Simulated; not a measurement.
**Magnetic state of GdGa3Cu from several starts**

Aim: find out whether GdGa3Cu carries moments, and which collinear order costs least.

Method: PBEsol with U = 6 eV on Gd f; plane-wave spin-polarised DFT, collinear, default PAW files, self-consistent single point.

This is a report of a sequence of runs, with most program output left out.

**1. The structure**

Symmetry: I4mm, No. 107, tetragonal system. Conventional cell: a = 4.119 Å, b = 4.119 Å, c = 10.533 Å, α = 90.00°, β = 90.00°, γ = 90.00°. Gd has 4 Cu at 3.10 Å and 12 Ga at 3.17 to 3.34 Å nearest. Ga has 6 Ga at 2.48 to 2.91 Å and 2 Cu at 2.58 Å and 4 Gd at 3.34 Å nearest. Ga has 1 Cu at 2.34 Å and 4 Ga at 2.48 Å and 4 Gd at 3.17 Å nearest. Nearest to Cu lie 5 Ga at 2.34 to 2.58 Å and 4 Gd at 3.10 Å. Farther neighbours are not listed.

**2. Start 1: ferro +**

The first start has every moment pointing the same way.

The input, input.yaml:

```yaml
crystal:
  lattice:
    - [-2.0595, 2.0595, 5.26635]
    - [2.0595, -2.0595, 5.26635]
    - [2.0595, 2.0595, -5.26635]
  atoms:
    - { symbol: Gd, position: [0.116088, 0.116088, 0.0], spin: 7.0 }
    - { symbol: Ga, position: [0.86627, 0.36627, 0.5] }
    - { symbol: Ga, position: [0.36627, 0.86627, 0.5] }
    - { symbol: Ga, position: [0.7359, 0.7359, 0.0] }
    - { symbol: Cu, position: [0.5141, 0.5141, 0.0] }
magnetization:
  spin_polarized: true
kpoints:
  mp_grid: { grid: [16, 16, 16] }
hamiltonian:
  xc: pbesol
  hubbard:
    sites: [{ species: Gd, l: f, u_eff: 6.0 }]
    projectors: ortho-atomic
scf:
  occupations: { method: fermi_dirac, width: 0.1 }
  lower_state_search: "off"
checkpoint:
  write: ground.run
  compress: false
  write_wavefunctions: false
  write_every: 100000
```

Launch:

```bash
> dft run input.yaml --threads 4 --pin off --max-ram 8192MiB --backend cpu --events-out ev --progress --plain --runs-dir out
```

It took 5.5 min on 4 threads of Arm Neoverse N1, shared host; peak memory 2.5 GiB; 22 min of CPU time.

Site moment by atom:

```
atom  site moment (μB)
 Gd1              7.10
 Ga2             -0.01
 Ga3             -0.01
 Ga4             -0.01
 Cu5             -0.01
```

The run ends ferromagnetic, with moments up to 7.10 μB.

**3. Order 2, typed as antiferro q=(0,0,1/2) +−**

Wavevectors q are in fractions of the reciprocal vectors of the first cell as typed.

Now an order with opposed moments, at the same cutoff and smearing.

This order needs a doubled cell of 10 atoms.

input.yaml, the sections that differ from step 2:

```yaml
crystal:
  lattice:
    - [-2.0595, 2.0595, 5.26635]
    - [2.0595, -2.0595, 5.26635]
    - [4.119, 4.119, -10.5327]
  atoms:
    - { symbol: Gd, position: [0.116088, 0.116088, 0.0], spin: 7.0 }
    - { symbol: Gd, position: [0.116088, 0.116088, 0.5], spin: -7.0 }
    - { symbol: Ga, position: [0.86627, 0.36627, 0.25] }
    - { symbol: Ga, position: [0.86627, 0.36627, 0.75] }
    - { symbol: Ga, position: [0.36627, 0.86627, 0.25] }
    - { symbol: Ga, position: [0.36627, 0.86627, 0.75] }
    - { symbol: Ga, position: [0.7359, 0.7359, 0.0] }
    - { symbol: Ga, position: [0.7359, 0.7359, 0.5] }
    - { symbol: Cu, position: [0.5141, 0.5141, 0.0] }
    - { symbol: Cu, position: [0.5141, 0.5141, 0.5] }
kpoints:
  mp_grid: { grid: [16, 16, 8] }
# magnetization, hamiltonian, scf, checkpoint: as in step 2
```

Run time: 8.9 min. Hardware: 4 threads; peak memory 6.7 GiB.

Residual by cycle:

cycle, log10 residual and a bar from the least value:
```
        1        2.4 ##############################
        2        1.6 ###########################
        4        0.6 ########################
        5        0.6 ########################
        6       -0.2 #####################
        8       -2.2 ##############
        9       -1.5 #################
       11       -1.1 ##################
       12       -4.0 ########
       13       -3.7 #########
       15       -5.9 #
       16       -6.2
```

The run was cut off at its time limit.

After 16 cycles the residual stands at 5.9e-7.

**4. Start 3: antiferro q=(1/2,1/2,1/2) +−**

The density is converged from the given moments; the state reached depends on that start.

This order needs a doubled cell of 10 atoms.

input.yaml, the sections that differ from step 3:

```yaml
crystal:
  lattice:
    - [-4.119, 4.119, 10.5327]
    - [0.0, 0.0, 10.5327]
    - [0.0, 4.119, 0.0]
  atoms:
    - { symbol: Gd, position: [0.0, 0.116088, 0.0], spin: 7.0 }
    - { symbol: Gd, position: [0.5, 0.116088, 0.0], spin: -7.0 }
    - { symbol: Ga, position: [0.0, 0.36627, 0.5] }
    - { symbol: Ga, position: [0.5, 0.36627, 0.5] }
    - { symbol: Ga, position: [0.5, 0.86627, 0.5] }
    - { symbol: Ga, position: [0.0, 0.86627, 0.5] }
    - { symbol: Ga, position: [0.0, 0.7359, 0.0] }
    - { symbol: Ga, position: [0.5, 0.7359, 0.0] }
    - { symbol: Cu, position: [0.0, 0.5141, 0.0] }
    - { symbol: Cu, position: [0.5, 0.5141, 0.0] }
kpoints:
  mp_grid: { grid: [8, 16, 16] }
# magnetization, hamiltonian, scf, checkpoint: as in step 3
```

Run time: 6.9 min. Hardware: 4 threads; peak memory 4.8 GiB; 28 min of CPU time.

Site moment by atom:

```
atom  site moment (μB)
 Gd1              7.12
 Gd2             -7.12
 Ga3              0.00
 Ga4              0.00
 Ga5              0.00
 Ga6              0.00
 Ga7              0.00
 Ga8              0.00
 Cu9              0.00
Cu10              0.00
```

The run ends antiferromagnetic, with moments up to 7.12 μB, 0.634 meV an atom below the first run in free energy.

**5. Order 4, typed as antiferro q=(0,1/2,0) +−**

The cell is doubled to 10 atoms to hold this order.

This run holds the same structure in another cell (a 12.036 → 6.018 Å, b 10.533 → 12.036 Å, c 4.119 → 6.018 Å, α 90.0 → 140.0°, β 70.0 → 140.0°, γ 28.9 → 57.9°).

input.yaml, the sections that differ from step 4:

```yaml
crystal:
  lattice:
    - [-2.0595, 2.0595, 5.26635]
    - [4.119, -4.119, 10.5327]
    - [2.0595, 2.0595, -5.26635]
  atoms:
    - { symbol: Gd, position: [0.116088, 0.058044, 0.0], spin: 7.0 }
    - { symbol: Gd, position: [0.116088, 0.558044, 0.0], spin: -7.0 }
    - { symbol: Ga, position: [0.86627, 0.183135, 0.5] }
    - { symbol: Ga, position: [0.86627, 0.683135, 0.5] }
    - { symbol: Ga, position: [0.36627, 0.433135, 0.5] }
    - { symbol: Ga, position: [0.36627, 0.933135, 0.5] }
    - { symbol: Ga, position: [0.7359, 0.36795, 0.0] }
    - { symbol: Ga, position: [0.7359, 0.86795, 0.0] }
    - { symbol: Cu, position: [0.5141, 0.25705, 0.0] }
    - { symbol: Cu, position: [0.5141, 0.75705, 0.0] }
kpoints:
  mp_grid: { grid: [16, 8, 16] }
# magnetization, hamiltonian, scf, checkpoint: as in step 4
```

Elapsed: 24 s, on 4 threads; peak memory 3.6 GiB.

The run ended with an error.

The program's message: “Error: memory limit exceeded: the `cold-start seed` phase needs 9.45 GiB against the run's memory maximum of 8.00 GiB; largest carriers: wavefunctions 5.77 GiB, hubbard atomic tables 3.11 GiB, unmodel …”

The program's reason: memory limit exceeded: the `cold-start seed` phase needs 9.45 GiB against the run's memory maximum of 8.00 GiB.

**6. The states side by side**

Lowest of the starts tried; no proof of the ground state. Ranking, by row:

```
                 typed order        final state  order kept  energy over the lowest (meV an atom)  energy (meV a magnetic atom)  largest moment (μB)  net moment (μB a cell)  atoms
antiferro q=(1/2,1/2,1/2) +-  antiferromagnetic         yes                                     0                             0                7.116                       0     10
                     ferro +      ferromagnetic         yes                                 0.634                         3.168                7.105                   7.168      5
```

**7. Summary of results**

| Quantity | Value |
| --- | --- |
| lowest state found | antiferromagnetic (typed antiferro q=(1/2,1/2,1/2) +−) |
| largest site moment in that state | 7.12 μB |
| net moment a cell in that state | 0 μB |
| next state | ferromagnetic, 3.17 meV a magnetic atom higher |

In words: Of the runs that finished, the antiferromagnetic state from the start «antiferro q=(1/2,1/2,1/2) +−» lies lowest, with moments up to 7.12 μB, 3.2 meV a magnetic atom below the next, a ferromagnetic state. The moments on Gd change by no more than 1 % between the orders, so they keep their size. Not in the ranking, since the run did not finish: «antiferro q=(0,0,1/2) +−» and «antiferro q=(0,1/2,0) +−». These are free energies at a smearing of 0.1 eV.

What this leaves open: Only free energies at a smearing of 0.1 eV are compared; with states at the Fermi level the differences shift at zero width. Only the starts of this study were tried; further patterns, canted and longer-period orders are not in the ranking. The cell is a database entry; whether it is the phase that this substance takes at low temperature was not checked, so the results belong to this structure alone. The program's own search for lower states was off in the run that this rests on. The 4f shell is half filled, so it carries no orbital moment to first order.

[Logs and program files are shortened in this print: banners, set-up blocks, solver, clock and traceback lines can be left out without a mark of their own.]

[Logs are printed without paths, hosts, clocks, repeated set-up lines and the standing remarks that a program may print on its own settings, such as how far it seeks lower states.]

[Hosts, paths, dates, database ids (printed as entryN), source tags and the programs' standing remarks are cut or masked in the printed files.]

[Where a cell is said to come from a database of computed structures, the database is the Materials Project.]
